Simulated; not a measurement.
# ZrO2 (Pca2_1): the host for defect calculations, part 2 of 2

Aim: the runs on the perfect crystal ZrO2 (Pca2_1) that a defect calculation needs first.

Plane-wave PAW DFT, PBEsol; relaxation of the host's cell and atoms (the session's first sound run).

So far. Step 3 (Dielectric tensors of the host): The principal values of the electronic dielectric tensor are 5.42, 5.43 and 5.73. The principal values of the static dielectric tensor are 22.57, 27.19 and 28.82.

## (4) Defect free supercell relaxed in its symmetry

This cell, the one that will hold the defects, is built from the relaxed host. Its coarser k-points can move the atoms a little, so it is relaxed from the symmetric sites, as the reference for the test of stability.

This step: plane-wave PAW DFT, PBEsol; relaxation of the defect-free supercell in its symmetry.

System of this step: ZrO2 (Pca2_1). The cell holds 144 atoms: 48 Zr and 96 O. Its edges and angles: a = 10.513 Å, b = 11.386 Å, c = 15.211 Å, α = 90.0°, β = 90.0°, γ = 62.5°.

pristine.symmetric/input.yaml reads:

```yaml
crystal:
  lattice:
    - [10.5131550464, 0.0, 0.0]
    - [5.2565775232, 10.1001755432, 0.0]
    - [0.0, 0.0, 15.2114496879]
  atoms:
    - { symbol: Zr, position: [0.0824895791, 0.8663854595, 0.2491037593] }
    - { symbol: Zr, position: [0.3324895791, 0.3663854595, 0.2491037593] }
    - { symbol: Zr, position: [0.1988750386, 0.1336145405, 0.2491037593] }
    - { symbol: Zr, position: [0.4488750386, 0.6336145405, 0.2491037593] }
    - { symbol: Zr, position: [0.1675104209, 0.6336145405, 0.0824370926] }
    - { symbol: Zr, position: [0.4175104209, 0.1336145405, 0.0824370926] }
    - { symbol: Zr, position: [0.0511249614, 0.3663854595, 0.0824370926] }
    - { symbol: Zr, position: [0.3011249614, 0.8663854595, 0.0824370926] }
    - { symbol: O, position: [0.0005924068, 0.2308922043, 0.1666670892] }
    - { symbol: O, position: [0.2505924068, 0.7308922043, 0.1666670892] }
    - { symbol: O, position: [0.201111247, 0.9649630274, 0.2028961482] }
    - { symbol: O, position: [0.451111247, 0.4649630274, 0.2028961482] }
    - { symbol: O, position: [0.1660742744, 0.5350369726, 0.2028961482] }
    - { symbol: O, position: [0.4160742744, 0.0350369726, 0.2028961482] }
    - { symbol: O, position: [0.2314846111, 0.2691077957, 0.1666670892] }
    - { symbol: O, position: [0.4814846111, 0.7691077957, 0.1666670892] }
    - { symbol: O, position: [0.0839257256, 0.9649630274, 0.0362294815] }
    - { symbol: O, position: [0.3339257256, 0.4649630274, 0.0362294815] }
    - { symbol: O, position: [0.2494075932, 0.2691077957, 4.225e-07] }
    - { symbol: O, position: [0.4994075932, 0.7691077957, 4.225e-07] }
    - { symbol: O, position: [0.048888753, 0.5350369726, 0.0362294815] }
    - { symbol: O, position: [0.298888753, 0.0350369726, 0.0362294815] }
    - { symbol: O, position: [0.0185153889, 0.2308922043, 4.225e-07] }
    - { symbol: O, position: [0.2685153889, 0.7308922043, 4.225e-07] }
    - { symbol: Zr, position: [0.0824895791, 0.8663854595, 0.5824370926] }
    - { symbol: Zr, position: [0.3324895791, 0.3663854595, 0.5824370926] }
    - { symbol: Zr, position: [0.1988750386, 0.1336145405, 0.5824370926] }
    - { symbol: Zr, position: [0.4488750386, 0.6336145405, 0.5824370926] }
    - { symbol: Zr, position: [0.1675104209, 0.6336145405, 0.415770426] }
    - { symbol: Zr, position: [0.4175104209, 0.1336145405, 0.415770426] }
[... 108 atom lines left out ...]
    - { symbol: O, position: [0.7494075932, 0.2691077957, 0.6666670892] }
    - { symbol: O, position: [0.9994075932, 0.7691077957, 0.6666670892] }
    - { symbol: O, position: [0.5488887529, 0.5350369726, 0.7028961482] }
    - { symbol: O, position: [0.7988887529, 0.0350369726, 0.7028961482] }
    - { symbol: O, position: [0.5185153889, 0.2308922043, 0.6666670892] }
    - { symbol: O, position: [0.7685153889, 0.7308922043, 0.6666670892] }
basis:
  ecutwfc: 420
  xc_grid: 2
hamiltonian:
  xc: pbesol
kpoints:
  mp_grid: { grid: [1, 1, 1] }
scf:
  occupations: { method: fermi_dirac, width: 0.01 }
  max_iter: 100
  lower_state_search: "off"
output:
  forces: true
relax:
  f_tol: 0.015
  max_steps: 60
  escape_saddle: false
checkpoint:
  write: "../pristine.symmetric.run"
  compress: false
  write_wavefunctions: false
  write_every: 100000
```

Command:

```sh
dft run input.yaml --threads 32 --pin off --max-ram 131891MiB --backend cuda --events-out ev --progress --plain --runs-dir out
```

Numbers of over 12 decimals in the logs are rounded to 6 here.

What it wrote:

```text
[...]
device memory: the entry about to start is reckoned to put 5.2 GiB on a device that reports 182.5 GiB free
GPU FFT provider: cuFFT
GPU libraries: cuBLAS 13.8.1, cuFFT 12.4.0, cuSOLVER 12.3.2
GPU matrix products: emulated (plane waves: as basis.precision tells), large ones in fixed point in workspaces of 1.00 GiB
Crystal: 144 atoms, lattice volume = 1615.223 Å³
Basis set: ecut = 420 eV, 31607 PW (Γ), exchange–correlation on 144×160×216 points (8 copies of the dense FFT grid, shifted against one another)
Bands: 720, of which v1, the nominal top of the filled ones, is band 576 counted from 1 (575 counted from 0)
Symmetry: 48 space group operations
[...]
k-points: 1
[...]
GPU buffer pool allocated for 622080 grid points (all kernels)
GPU transforms: local potential and band sums: pruned to the plane-wave sphere, on 72×80×108
[...]
SCF iter   1: F=—  HF=-252275.351394 eV  |Δ(HF+E_count)|=         —  Δρ=1.81e-2  dr2=4.35e0  Hψ=2615
[...]
SCF iter   7: F=-252274.299413 eV  HF=-252274.299412 eV  |Δ(HF+E_count)|=   1.12e-5  Δρ=7.85e-6  dr2=9.65e-7  Hψ=1876
SCF 1 converged in 7 iterations: F = -252274.299413 eV  dr2 = 9.65e-7
[...]
relax step   1: F+E_penalty+E_count = -252274.29941305 eV  Δ(F+E_penalty+E_count) = +0.000e0 eV  max|allowed force component| = 1.801e-2 eV/Å  Δτ_max = 0.0000 Å  (7 SCF iters, dr2 threshold 5.63e-6 eV, accepted)
[...]
SCF iter   6: F=-252274.300663 eV  HF=-252274.300663 eV  |Δ(HF+E_count)|=   5.03e-9  Δρ=1.52e-6  dr2=3.26e-8  Hψ=1865
SCF 2 converged in 6 iterations: F = -252274.300663 eV  dr2 = 3.26e-8
relax step   2: F+E_penalty+E_count = -252274.30066332 eV  Δ(F+E_penalty+E_count) = -1.250e-3 eV  max|allowed force component| = 1.047e-2 eV/Å  Δτ_max = 0.0023 Å  (6 SCF iters, accepted)
SCF converged after 6 iterations
Free energy (F): -252274.300663 eV
[...]
Internal energy: -252274.300663 eV  (E = F + TS)
E sigma→0 (E₀):  -252274.300663 eV
Fermi energy:    13.129546 eV
[...]
--- Forces (eV/Å), atoms counted from 1 ---
  atom   1  Zr    -0.00654620    -0.00809626     0.00737740
  atom   2  Zr    -0.00654620    -0.00809626     0.00737740
  atom   3  Zr    -0.00654620     0.00809626     0.00737740
  atom   4  Zr    -0.00654620     0.00809626     0.00737740
  atom   5  Zr     0.00654620     0.00809626     0.00737740
  atom   6  Zr     0.00654620     0.00809626     0.00737740
  [... 138 more lines of this table ...]
  max |Σ_I F_I| component: 5.80e-5 eV/Å
--- Relaxed structure (2 steps of the walk, 2 accepted, 0 SCFs on fresh bases) ---
  F+E_penalty+E_count = -252274.30066332 eV   max|allowed force component| = 1.047e-2 eV/Å
  atoms:
    - { symbol: Zr, position: [0.082366, 0.866414, 0.249095] }
    - { symbol: Zr, position: [0.332366, 0.366414, 0.249095] }
    - { symbol: Zr, position: [0.198780, 0.133586, 0.249095] }
    - { symbol: Zr, position: [0.448780, 0.633586, 0.249095] }
    - { symbol: Zr, position: [0.167634, 0.633586, 0.082429] }
    - { symbol: Zr, position: [0.417634, 0.133586, 0.082429] }
  [... 138 more lines of this table ...]
```

Run time: 3.1 s. Hardware: 1 × NVIDIA GB200 with 32 threads of Arm Neoverse V2, shared host; peak memory 1.4 GiB.

No atom moved by 0.005 Å in the relaxation.

## (5) Defect free supercell relaxed from displaced atoms

This step: plane-wave PAW DFT, PBEsol; relaxation of the defect-free supercell from random displacements, a test of the host's stability.

pristine.rattled/input.yaml, as its differences from pristine.symmetric/input.yaml of step 4:

```diff
@@ -58,6 +58,6 @@
   f_tol: 0.015
-  max_steps: 60
-  escape_saddle: false
+  max_steps: 120
+  random_displacement: { amplitude: 0.06, seed: 8646 }
 checkpoint:
-  write: "../pristine.symmetric.run"
+  write: "../pristine.rattled.run"
   compress: false
```

What it wrote:

```text
[...]
Crystal: 144 atoms, lattice volume = 1615.223 Å³
Basis set: ecut = 420 eV, 31607 PW (Γ), exchange–correlation on 144×160×216 points (8 copies of the dense FFT grid, shifted against one another)
Bands: 720, of which v1, the nominal top of the filled ones, is band 576 counted from 1 (575 counted from 0)
Symmetry: 1 space group operations
k-points: 1
[...]
SCF iter   1: F=—  HF=-252271.307170 eV  |Δ(HF+E_count)|=         —  Δρ=1.80e-2  dr2=4.32e0  Hψ=2595
[...]
SCF iter   2: F=—  HF=-252270.311979 eV  |Δ(HF+E_count)|=   9.95e-1  Δρ=4.76e-3  dr2=2.34e-1  Hψ=1219
[...]
SCF iter   8: F=-252270.269406 eV  HF=-252270.269407 eV  |Δ(HF+E_count)|=   1.15e-7  Δρ=8.79e-6  dr2=1.10e-6  Hψ=1684
SCF 1 converged in 8 iterations: F = -252270.269406 eV  dr2 = 1.10e-6
[...]
relax step   1: F+E_penalty+E_count = -252270.26940613 eV  Δ(F+E_penalty+E_count) = +0.000e0 eV  max|allowed force component| = 2.283e0 eV/Å  Δτ_max = 0.0000 Å  (8 SCF iters, dr2 threshold 5.63e-6 eV, accepted)
[...]
relax step   2: F+E_penalty+E_count = -252273.15174296 eV  Δ(F+E_penalty+E_count) = -2.882e0 eV  max|allowed force component| = 1.158e0 eV/Å  Δτ_max = 0.1186 Å  (6 SCF iters, dr2 threshold 1.00e-4 eV, accepted)
relax step   3: F+E_penalty+E_count = -252274.29663290 eV  Δ(F+E_penalty+E_count) = -1.145e0 eV  max|allowed force component| = 4.331e-2 eV/Å  Δτ_max = 0.0717 Å  (6 SCF iters, dr2 threshold 8.38e-5 eV, accepted)
relax step   4: F+E_penalty+E_count = -252274.29665398 eV  Δ(F+E_penalty+E_count) = -2.108e-5 eV  max|allowed force component| = 4.340e-2 eV/Å  Δτ_max = 0.0000 Å  (5 SCF iters, accepted)
[...]
SCF iter   1: F=—  HF=-252274.298997 eV  |Δ(HF+E_count)|=         —  Δρ=5.63e-4  dr2=2.93e-3  Hψ=1232
[...]
SCF iter   2: F=—  HF=-252274.298562 eV  |Δ(HF+E_count)|=   4.35e-4  Δρ=2.95e-4  dr2=8.03e-4  Hψ=828
[...]
SCF iter   7: F=-252274.301320 eV  HF=-252274.301320 eV  |Δ(HF+E_count)|=   3.71e-8  Δρ=9.04e-7  dr2=1.13e-8  Hψ=1697
SCF 5 converged in 7 iterations: F = -252274.301320 eV  dr2 = 1.13e-8
relax step   5: F+E_penalty+E_count = -252274.30131999 eV  Δ(F+E_penalty+E_count) = -4.666e-3 eV  max|allowed force component| = 3.868e-3 eV/Å  Δτ_max = 0.0120 Å  (7 SCF iters, accepted)
SCF converged after 7 iterations
Free energy (F): -252274.301320 eV
[...]
Internal energy: -252274.301320 eV  (E = F + TS)
E sigma→0 (E₀):  -252274.301320 eV
Fermi energy:    13.130840 eV
[...]
--- Forces (eV/Å), atoms counted from 1 ---
  atom   1  Zr     0.00072998    -0.00073114    -0.00159719
  atom   2  Zr     0.00171075     0.00176069    -0.00358973
  atom   3  Zr     0.00016063    -0.00136182    -0.00095931
  atom   4  Zr     0.00037912     0.00121619    -0.00082937
  atom   5  Zr     0.00134806     0.00208963     0.00002357
  atom   6  Zr     0.00097421     0.00146368    -0.00042238
  [... 138 more lines of this table ...]
  max |Σ_I F_I| component: 1.62e-5 eV/Å
--- Relaxed structure (5 steps of the walk, 5 accepted, 0 SCFs on fresh bases) ---
  F+E_penalty+E_count = -252274.30131999 eV   max|allowed force component| = 3.868e-3 eV/Å
  atoms:
    - { symbol: Zr, position: [0.082503, 0.866326, 0.248985] }
    - { symbol: Zr, position: [0.332486, 0.366314, 0.249016] }
    - { symbol: Zr, position: [0.198876, 0.133518, 0.249007] }
    - { symbol: Zr, position: [0.448912, 0.633498, 0.248973] }
    - { symbol: Zr, position: [0.167869, 0.633485, 0.082329] }
    - { symbol: Zr, position: [0.417865, 0.133493, 0.082351] }
  [... 138 more lines of this table ...]
```

The job ended after 4.3 s (1 × NVIDIA GB200 with 32 threads; peak memory 1.4 GiB).

Step by step:

| step | energy less that of the first step (eV) | largest force component (eV/Å) |
| --- | --- | --- |
| 1 | 0.0000 | 2.2825 |
| 2 | -2.8823 | 1.1579 |
| 3 | -4.0272 | 0.0433 |
| 4 | -4.0272 | 0.0434 |
| 5 | -4.0319 | 0.0039 |

The relaxation ends 28 meV an atom lower than the displaced start, with a largest force component of 0.0039 eV/Å.

## (6) Host on a dense mesh

This step: plane-wave PAW DFT, PBEsol; single point of the defect-free host, a test of the k-point sampling.

System of this step: ZrO2 (Pca2_1). It takes space group Pca2_1 (No. 29, orthorhombic). The conventional cell has a = 5.257 Å, b = 5.050 Å, c = 5.070 Å, α = 90.00°, β = 90.00°, γ = 90.00°. Nearest to Zr lie 7 O at 2.03 to 2.25 Å. Nearest to O lie 4 Zr at 2.13 to 2.25 Å. O has 3 Zr at 2.03 to 2.15 Å nearest. Farther neighbours and most contacts between anions are not listed.

dense/input.yaml reads:

```yaml
crystal:
  lattice:
    - [5.2565775232, 0.0, 0.0]
    - [0.0, 5.0500877716, 0.0]
    - [0.0, 0.0, 5.0704832293]
  atoms:
    - { symbol: Zr, position: [0.0313646177, 0.732770919, 0.7473112779] }
    - { symbol: Zr, position: [0.5313646177, 0.267229081, 0.7473112779] }
    - { symbol: Zr, position: [0.9686353823, 0.267229081, 0.2473112779] }
    - { symbol: Zr, position: [0.4686353823, 0.732770919, 0.2473112779] }
    - { symbol: O, position: [0.2320770179, 0.4617844087, 0.5000012675] }
    - { symbol: O, position: [0.3671855215, 0.9299260549, 0.6086884446] }
    - { symbol: O, position: [0.8671855215, 0.0700739451, 0.6086884446] }
    - { symbol: O, position: [0.7320770179, 0.5382155913, 0.5000012675] }
    - { symbol: O, position: [0.1328144785, 0.9299260549, 0.1086884446] }
    - { symbol: O, position: [0.7679229821, 0.5382155913, 1.2675e-06] }
    - { symbol: O, position: [0.6328144785, 0.0700739451, 0.1086884446] }
    - { symbol: O, position: [0.2679229821, 0.4617844087, 1.2675e-06] }
basis:
  ecutwfc: 420
  xc_grid: 2
hamiltonian:
  xc: pbesol
kpoints:
  mp_grid: { grid: [5, 6, 6] }
scf:
  occupations: { method: fermi_dirac, width: 0.01 }
  max_iter: 100
  lower_state_search: "off"
checkpoint:
  write: "../dense.run"
  compress: false
  write_wavefunctions: false
  write_every: 100000
```

Command:

```sh
dft run input.yaml --threads 32 --pin off --max-ram 131891MiB --backend cpu --events-out ev --progress --plain --runs-dir out
```

What it wrote:

```text
[...]
Crystal: 12 atoms, lattice volume = 134.602 Å³
Basis set: ecut = 420 eV, 2613 PW (Γ), exchange–correlation on 72×72×72 points (8 copies of the dense FFT grid, shifted against one another)
Bands: 60, of which v1, the nominal top of the filled ones, is band 48 counted from 1 (47 counted from 0)
Symmetry: 4 space group operations
[...]
k-points: 48 of 180 (time reversal used)
[...]
SCF iter   1: F=—  HF=-21022.967079 eV  |Δ(HF+E_count)|=         —  Δρ=1.83e-2  dr2=3.69e-1  Hψ=10703
[...]
SCF iter   7: F=-21022.877357 eV  HF=-21022.877357 eV  |Δ(HF+E_count)|=   9.14e-7  Δρ=8.55e-6  dr2=8.91e-8  Hψ=7564
SCF 1 converged in 7 iterations: F = -21022.877357 eV  dr2 = 8.91e-8
[...]
SCF converged after 7 iterations
Free energy (F): -21022.877357 eV
[...]
Internal energy: -21022.877357 eV  (E = F + TS)
E sigma→0 (E₀):  -21022.877357 eV
Fermi energy:    13.124050 eV
[...]
```

It took 1.3 s on 32 threads; peak memory 1.3 GiB; 34 s of CPU time.

## (7) Defect free supercell at the zone centre

The supercell is run at the zone centre, to see how far that sampling misses the dense mesh.

System of this step: ZrO2 (Pca2_1). The cell holds 144 atoms: 48 Zr and 96 O. Cell: a = 10.513 Å, b = 11.386 Å, c = 15.211 Å, α = 90.0°, β = 90.0°, γ = 62.5°.

pristine.sampling_gamma/input.yaml, as its differences from pristine.rattled/input.yaml of step 5:

```diff
@@ -54,10 +54,4 @@
   lower_state_search: "off"
-output:
-  forces: true
-relax:
-  f_tol: 0.015
-  max_steps: 120
-  random_displacement: { amplitude: 0.06, seed: 8646 }
 checkpoint:
-  write: "../pristine.rattled.run"
+  write: "../pristine.sampling_gamma.run"
   compress: false
```

Command:

```sh
dft run input.yaml --threads 32 --pin off --max-ram 131891MiB --backend cuda --events-out ev --progress --plain --runs-dir out
```

What it wrote:

```text
[...]
GPU FFT provider: cuFFT
GPU libraries: cuBLAS 13.8.1, cuFFT 12.4.0, cuSOLVER 12.3.2
[...]
Crystal: 144 atoms, lattice volume = 1615.223 Å³
Basis set: ecut = 420 eV, 31607 PW (Γ), exchange–correlation on 144×160×216 points (8 copies of the dense FFT grid, shifted against one another)
Bands: 720, of which v1, the nominal top of the filled ones, is band 576 counted from 1 (575 counted from 0)
Symmetry: 48 space group operations
[...]
k-points: 1
[...]
GPU buffer pool allocated for 622080 grid points (all kernels)
[...]
SCF iter   1: F=—  HF=-252275.351398 eV  |Δ(HF+E_count)|=         —  Δρ=1.81e-2  dr2=4.35e0  Hψ=2615
[...]
SCF iter   8: F=-252274.299413 eV  HF=-252274.299413 eV  |Δ(HF+E_count)|=   9.07e-7  Δρ=1.60e-6  dr2=3.89e-8  Hψ=1741
SCF 1 converged in 8 iterations: F = -252274.299413 eV  dr2 = 3.89e-8
[...]
SCF converged after 8 iterations
Free energy (F): -252274.299413 eV
[...]
Internal energy: -252274.299413 eV  (E = F + TS)
E sigma→0 (E₀):  -252274.299413 eV
Fermi energy:    13.131025 eV
[...]
```

It took 1.7 s on 1 × NVIDIA GB200 with 32 threads; peak memory 1.4 GiB; 4.1 s of CPU time.

## (8) Results

```json
{
 "primitive cell vectors, lengths": "5.257, 5.050, 5.070 Å",
 "electronic dielectric constant": "principal values (5.42, 5.43, 5.73)",
 "static dielectric constant": "principal values (22.57, 27.19, 28.82)",
 "gap on the k-mesh of the response run (PBEsol)": "3.86 eV",
 "supercell relaxed in its symmetry less the displaced and relaxed one": "0.001 eV",
 "energy an atom at the zone centre alone less that on the dense mesh": "0.002 eV"
}
```

Step 5: The energy fell by 4.032 eV from the randomly displaced start; the atoms end within 0.005 Å of the sites as typed, once the mean shift is taken out. The displaced cell ends within 0.01 eV of the symmetric one relaxed in its symmetry, so no lower structure shows in this supercell. The k-mesh can miss the band edges, so this gap is an upper bound at this level. All at zero temperature.

[Logs are printed without paths, hosts, clocks, repeated set-up lines and the standing remarks that a program may print on its own settings, such as how far it seeks lower states.]

[Hosts, paths, dates, database ids (printed as entryN), source tags and the programs' standing remarks are cut or masked in the printed files.]

[Runs of the host that timed out are not shown.]

[For some hosts the program warned that the k-mesh of the response run may be too coarse for force constants and the static dielectric constant; such warnings are not always shown.]
